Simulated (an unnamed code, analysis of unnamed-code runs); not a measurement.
# A hop of Na in NaS (P6_3/mmc), charge −1

Wanted: path and barrier of a jump of Na in NaS (P6_3/mmc) at charge −1. The case: V_Na hop (4.5 Å), in a cell of 32 host atoms with 1 Na taken out.

Main program and level: unnamed code; plane-wave PAW DFT, PBEsol; nudged elastic band between two relaxed defect structures at fixed charge in a uniform background.

Report form: the programs' logs are mostly left out.

**1. The starting structure**

The cell holds 31 atoms: 15 Na and 16 S. Its edges and angles: a = 8.918 Å, b = 8.918 Å, c = 10.065 Å, α = 90.0°, β = 90.0°, γ = 120.0°. It derives from NaS (space group P6_3/mmc). Nearest the centre at fractional (0.750, 0.500, 0.500): S30 at 1.93 Å, S21 at 1.93 Å, Na10 at 2.23 Å, Na27 at 2.83 Å, Na19 at 2.83 Å, S13 at 3.70 Å, S7 at 3.70 Å, S23 at 3.70 Å. The cell carries charge −1.

The cell's shortest repeat is 8.9 Å.

**2. Relaxation of the start point, charge −1**

The ends come first: from an unrelaxed start the top is counted from too high an energy, and the barrier comes out too low. Small random displacements break the symmetry of the ideal sites, so that the defect can distort if it gains by it. The charge of −1 is set by the electron count, and a uniform background keeps the cell neutral.

Input file qm1.start/input.yaml:

```yaml
crystal:
  lattice:
    - [8.91764405, 0.0, 0.0]
    - [-4.45882202, 7.72290629, 0.0]
    - [0.0, 0.0, 10.06536412]
  atoms:
    - { symbol: Na, position: [0.0, 0.0, 0.0] }
    - { symbol: Na, position: [0.0, 0.0, 0.5] }
    - { symbol: Na, position: [0.16666667, 0.33333333, 0.25] }
    - { symbol: Na, position: [0.33333333, 0.16666667, 0.75] }
    - { symbol: S, position: [0.16666667, 0.33333333, 0.6425377] }
    - { symbol: S, position: [0.33333333, 0.16666667, 0.1425377] }
    - { symbol: S, position: [0.33333333, 0.16666667, 0.3574623] }
    - { symbol: S, position: [0.16666667, 0.33333333, 0.8574623] }
[... 19 atom lines left out ...]
    - { symbol: S, position: [0.66666667, 0.83333333, 0.6425377] }
    - { symbol: S, position: [0.83333333, 0.66666667, 0.1425377] }
    - { symbol: S, position: [0.83333333, 0.66666667, 0.3574623] }
    - { symbol: S, position: [0.66666667, 0.83333333, 0.8574623] }
total_charge: -1
basis:
  ecutwfc: 420
  xc_grid: 2
hamiltonian:
  xc: pbesol
kpoints:
  mp_grid: { grid: [1, 1, 1], shift: [0.25, 0.25, 0.25] }
scf:
  occupations: { method: fixed }
  max_iter: 60
output:
  forces: true
relax:
  f_tol: 0.015
  max_steps: 70
  random_displacement: { amplitude: 0.03, seed: 4243 }
```

Started as:

```console
$ dft run input.yaml --threads 4 --pin off --max-ram 7536MiB --backend cpu --events-out ev --progress --plain --runs-dir out
```

The job ended after 9.4 s (4 threads of Arm Neoverse V2, shared host; peak memory 0.79 GiB; 35 s of CPU time).

The steps of the relaxation:

```
step  energy less that of the first step (eV)  largest force component (eV/Å)
   1                                   0.0000                          0.5622
   2                                  -0.1470                          0.2466
   3                                  -0.1732                          0.0111
   4                                  -0.1732                          0.0110
```

The atoms that moved most (Å, from the sites as typed, ahead of the random displacement, the mean shift of all atoms taken out):

```
atom      dx      dy      dz  length
Na27  -0.076  -0.035  -0.122   0.148
 Na3   0.075   0.034   0.121   0.146
 Na4  -0.013   0.079  -0.122   0.146
Na26   0.011  -0.078   0.119   0.142
Na19  -0.054   0.037   0.117   0.134
Na12   0.051  -0.037  -0.115   0.131
  S5  -0.076  -0.041   0.031   0.092
 S30   0.074   0.040  -0.032   0.090
```

The relaxed structure:

```xyz
31
Lattice="8.9176 0.0000 0.0000 -4.4588 7.7229 0.0000 0.0000 0.0000 10.0654" Properties=species:S:1:pos:R:3 pbc="T T T"
Na    0.0003   -0.0048   -0.0010
Na    0.0008   -0.0066    5.0308
Na    0.0746    2.6021    2.6365
Na    2.2164    1.3602    7.4261
S    -0.0766    2.5275    6.4973
S     2.2319    1.2600    1.4022
S     2.2426    1.2162    3.5674
S    -0.0194    2.5628    8.6617
Na   -2.2290    3.8563    0.0002
Na   -2.2298    3.8567    5.0326
Na   -2.2136    6.4275    2.4930
Na    0.0505    5.1058    7.4329
S    -2.2385    6.4290    6.4109
S    -0.0079    5.1436    1.4053
S    -0.0438    5.1762    3.5710
S    -2.2325    6.4366    8.5723
Na    4.4570   -0.0054   -0.0013
Na    4.4600   -0.0058    5.0329
Na    4.4048    2.6059    2.6324
Na    6.6725    1.2820    7.5730
S     4.5038    2.5346    6.4938
S     6.6882    1.2759    1.4917
S     6.6993    1.2835    3.6530
S     4.4665    2.5672    8.6595
Na    2.2291    3.8549   -0.0014
Na    2.2403    6.3522    2.6344
Na    4.3824    5.1080    7.4264
S     2.2166    6.4933    6.4968
S     4.4767    5.1511    1.4003
S     4.5328    5.1827    3.5647
S     2.2247    6.4497    8.6620
```

Neighbours of Na10 at the end:

```
atom  distance (Å)
 S13         2.918
 S23         2.920
  S5         2.924
 S30         2.925
 S21         2.942
 S15         2.942
Na12         3.539
Na19         3.541
Na27         3.551
 Na3         3.553
```

This step gave:

```yaml
free_energy: -36317.6674 eV
largest_move_from_the_ideal_geometry_of_this_structure_a_common_shift_of_the_far_atoms_taken_out: 0.1508 Å
```

The relaxation gained 0.173 eV and ended with a largest force component of 0.011 eV/Å.

**3. Relaxation of the end point, charge −1**

The end point is relaxed in the same cell and settings, so that the two energies compare.

Input file qm1.end/input.yaml:

```yaml
crystal:
  lattice:
    - [8.91764405, 0.0, 0.0]
    - [-4.45882202, 7.72290629, 0.0]
    - [0.0, 0.0, 10.06536412]
  atoms:
    - { symbol: Na, position: [0.0, 0.0, 0.0] }
    - { symbol: Na, position: [0.0, 0.0, 0.5] }
[... 4 atom lines left out ...]
    - { symbol: S, position: [0.33333333, 0.16666667, 0.3574623] }
[... 2 atom lines left out ...]
    - { symbol: Na, position: [-0.5, 0.5, 0.5] }
[... 2 atom lines left out ...]
    - { symbol: S, position: [0.16666667, 0.83333333, 0.6425377] }
[... 5 atom lines left out ...]
    - { symbol: Na, position: [0.66666667, 0.33333333, 0.25] }
[... 1 atom line left out ...]
    - { symbol: S, position: [0.66666667, 0.33333333, 0.6425377] }
[... 1 atom line left out ...]
    - { symbol: S, position: [0.83333333, 0.16666667, 0.3574623] }
    - { symbol: S, position: [0.66666667, 0.33333333, 0.8574623] }
[... 2 atom lines left out ...]
    - { symbol: Na, position: [0.83333333, 0.66666667, 0.75] }
    - { symbol: S, position: [0.66666667, 0.83333333, 0.6425377] }
    - { symbol: S, position: [0.83333333, 0.66666667, 0.1425377] }
    - { symbol: S, position: [0.83333333, 0.66666667, 0.3574623] }
    - { symbol: S, position: [0.66666667, 0.83333333, 0.8574623] }
total_charge: -1
basis:
  ecutwfc: 420
  xc_grid: 2
hamiltonian:
  xc: pbesol
kpoints:
  mp_grid: { grid: [1, 1, 1], shift: [0.25, 0.25, 0.25] }
scf:
  occupations: { method: fixed }
  max_iter: 60
output:
  forces: true
relax:
  f_tol: 0.015
  max_steps: 70
  random_displacement: { amplitude: 0.03, seed: 4243 }
```

Run time: 9.6 s. Hardware: 4 threads; peak memory 0.79 GiB; 36 s of CPU time.

Relaxation path:

```
step  energy less that of the first step (eV)  largest force component (eV/Å)
   1                                   0.0000                          0.5639
   2                                  -0.1663                          0.2373
   3                                  -0.1946                          0.0100
   4                                  -0.1946                          0.0100
```

The atoms that moved most (Å, from the sites as typed, ahead of the random displacement, the mean shift of all atoms taken out):

```
atom      dx      dy      dz  length
Na12  -0.074  -0.033  -0.123   0.147
Na19   0.071   0.033   0.122   0.145
Na11   0.009  -0.078   0.122   0.145
Na20  -0.008   0.074  -0.119   0.140
Na27   0.055  -0.037  -0.117   0.135
 Na3  -0.052   0.034   0.114   0.130
 S15   0.071   0.038  -0.032   0.086
 S21  -0.068  -0.039   0.034   0.086
```

Neighbours of Na10 at the end:

```
atom  distance (Å)
 S28         2.919
  S7         2.920
 S15         2.927
 S21         2.930
 S30         2.937
  S5         2.943
Na27         3.541
 Na3         3.541
Na19         3.547
Na12         3.554
```

Read from the output:

| Item | Value |
| --- | --- |
| free energy | -36317.6673 eV |
| largest move from the ideal geometry of this structure, a common shift of the far atoms taken out | 0.1527 Å |

The relaxation gained 0.195 eV and ended with a largest force component of 0.0100 eV/Å. The end lies within 1 meV of the start.

**4. Nudged elastic band, charge −1**

5 movable images are laid between the ends on a pair-potential path, which keeps atoms from colliding in the first guess. Each image feels the true force across the path and a spring force along it. The highest image is set to climb to the top of the path.

This step: plane-wave PAW DFT, PBEsol; nudged elastic band between two relaxed defect structures at fixed charge in a uniform background.

Input file qm1.neb/input.yaml:

```yaml
crystal:
  lattice:
    - [8.91764405, 0.0, 0.0]
    - [-4.45882202, 7.72290629, 0.0]
    - [0.0, 0.0, 10.06536412]
  atoms:
    - { symbol: Na, position: [-0.00027621, -0.00061769, -0.00010371] }
    - { symbol: Na, position: [-0.00034097, -0.00085332, 0.49981662] }
    - { symbol: Na, position: [0.17683713, 0.33693617, 0.26193872] }
    - { symbol: Na, position: [0.33661005, 0.17613096, 0.73778891] }
    - { symbol: S, position: [0.15504557, 0.32726686, 0.64551282] }
    - { symbol: S, position: [0.33184954, 0.16315003, 0.13930742] }
    - { symbol: S, position: [0.33021936, 0.15748371, 0.35442629] }
    - { symbol: S, position: [0.16374798, 0.33184643, 0.86054502] }
    - { symbol: Na, position: [-0.00029344, 0.49933141, 2.15e-05] }
    - { symbol: Na, position: [-0.00035808, 0.49937852, 0.49998779] }
    - { symbol: Na, position: [0.16790699, 0.83226248, 0.24767944] }
    - { symbol: Na, position: [0.33622237, 0.66112963, 0.73846512] }
    - { symbol: S, position: [0.16521367, 0.83245847, 0.6369252] }
    - { symbol: S, position: [0.33212049, 0.66601328, 0.1396129] }
    - { symbol: S, position: [0.33021015, 0.67023448, 0.35478146] }
    - { symbol: S, position: [0.16636856, 0.83343764, 0.85166657] }
    - { symbol: Na, position: [0.49943927, -0.00070559, -0.00012478] }
    - { symbol: Na, position: [0.4997581, -0.00075656, 0.50002003] }
    - { symbol: Na, position: [0.66265084, 0.33742047, 0.26152852] }
    - { symbol: Na, position: [0.83123078, 0.16599841, 0.75237879] }
    - { symbol: S, position: [0.66914113, 0.32819612, 0.64515841] }
    - { symbol: S, position: [0.83260323, 0.16521348, 0.14820316] }
    - { symbol: S, position: [0.83433762, 0.16619203, 0.36292496] }
    - { symbol: S, position: [0.66706667, 0.33241468, 0.86032589] }
    - { symbol: Na, position: [0.49953493, 0.49914514, -0.00013792] }
    - { symbol: Na, position: [0.66248188, 0.82251247, 0.26172973] }
    - { symbol: Na, position: [0.82213674, 0.66140689, 0.73781614] }
    - { symbol: S, position: [0.66895546, 0.84078597, 0.64546131] }
    - { symbol: S, position: [0.83549845, 0.66699364, 0.13912413] }
    - { symbol: S, position: [0.84383302, 0.67108121, 0.35415526] }
    - { symbol: S, position: [0.6670443, 0.83513674, 0.86057902] }
total_charge: -1
basis:
  ecutwfc: 420
  xc_grid: 2
hamiltonian:
  xc: pbesol
kpoints:
  mp_grid: { grid: [1, 1, 1], shift: [0.25, 0.25, 0.25] }
scf:
  occupations: { method: fixed }
  max_iter: 60
output:
  forces: true
neb:
  images: 5
  f_tol: 0.03
  climbing: true
  initial_path: idpp
  max_iterations: 45
  order_check: true
  final_atoms:
    - { symbol: Na, position: [-0.00043303, -0.00017371, -0.00088265] }
    - { symbol: Na, position: [-0.00045095, -0.00047792, 0.49917666] }
[... 4 atom lines left out ...]
    - { symbol: S, position: [0.33397772, 0.16637095, 0.36199388] }
[... 2 atom lines left out ...]
    - { symbol: Na, position: [-0.50020749, 0.49963173, 0.49893313] }
[... 2 atom lines left out ...]
    - { symbol: S, position: [0.16947904, 0.84179465, 0.64464539] }
[... 5 atom lines left out ...]
    - { symbol: Na, position: [0.67639563, 0.33725805, 0.26130118] }
[... 1 atom line left out ...]
    - { symbol: S, position: [0.65607871, 0.32789542, 0.64510024] }
[... 1 atom line left out ...]
    - { symbol: S, position: [0.8301226, 0.1579298, 0.35381051] }
    - { symbol: S, position: [0.66394435, 0.33210104, 0.86021621] }
[... 2 atom lines left out ...]
    - { symbol: Na, position: [0.83666927, 0.66150698, 0.73755009] }
    - { symbol: S, position: [0.66529704, 0.83259674, 0.63623173] }
    - { symbol: S, position: [0.83183396, 0.66672261, 0.13891879] }
    - { symbol: S, position: [0.82989153, 0.67062819, 0.35412245] }
    - { symbol: S, position: [0.66646999, 0.83353062, 0.85097261] }
```

Wall time 4.9 min (4 threads); peak memory 2.6 GiB; 15 min of CPU time.

The path, image by image:

```
image  path (Å)  energy (eV)     Na10: x, y, z (Å)
    0     0.000       0.0000  -2.230, 3.857, 5.033
    1     0.931       0.2846  -2.836, 3.747, 4.950
    2     1.861       0.9364  -3.602, 3.528, 4.789
    3     2.792       1.2208  -4.442, 3.307, 4.630
    4     3.735       0.9414  -5.302, 3.507, 4.801
    5     4.677       0.2897  -6.078, 3.725, 4.970
    6     5.620       0.0001  -6.688, 3.859, 5.022
```

Read from the output:

```yaml
free_energy: -36316.4466 eV
barrier_forward: 1.221 eV
barrier_backward: 1.221 eV
end_less_start: 5.65e-5 eV
hop_length: 4.459 Å
```

Track of the atom that was set to move:

```
image   x (Å)  y (Å)  z (Å)  nearest neighbour  distance (Å)
    0   -2.23  3.857  5.033                  S         2.918
    1  -2.836  3.747   4.95                  S         2.733
    2  -3.602  3.528  4.789                  S         2.564
    3  -4.442  3.307   4.63                  S         2.521
    4  -5.302  3.507  4.801                  S         2.564
    5  -6.078  3.725   4.97                  S         2.739
    6  -6.688  3.859  5.022                  S         2.919
```

The band met its tolerance of 0.03 eV/Å after 9 iterations, with image 3 on top (the start counts as 0). Na10, which moves farthest between the ends, has 6 S at 2.92 to 2.94 Å nearest at the start and 2 S at 2.52 to 2.56 Å and 1 Na at 2.84 Å at the top.

(Part 1 of 2 ends here.)

[Logs are printed without paths, hosts, clocks, repeated set-up lines and the standing remarks that a program may print on its own settings, such as how far it seeks lower states.]

[Hosts, paths, dates, database ids (printed as entryN), source tags and the programs' standing remarks are cut or masked in the printed files.]
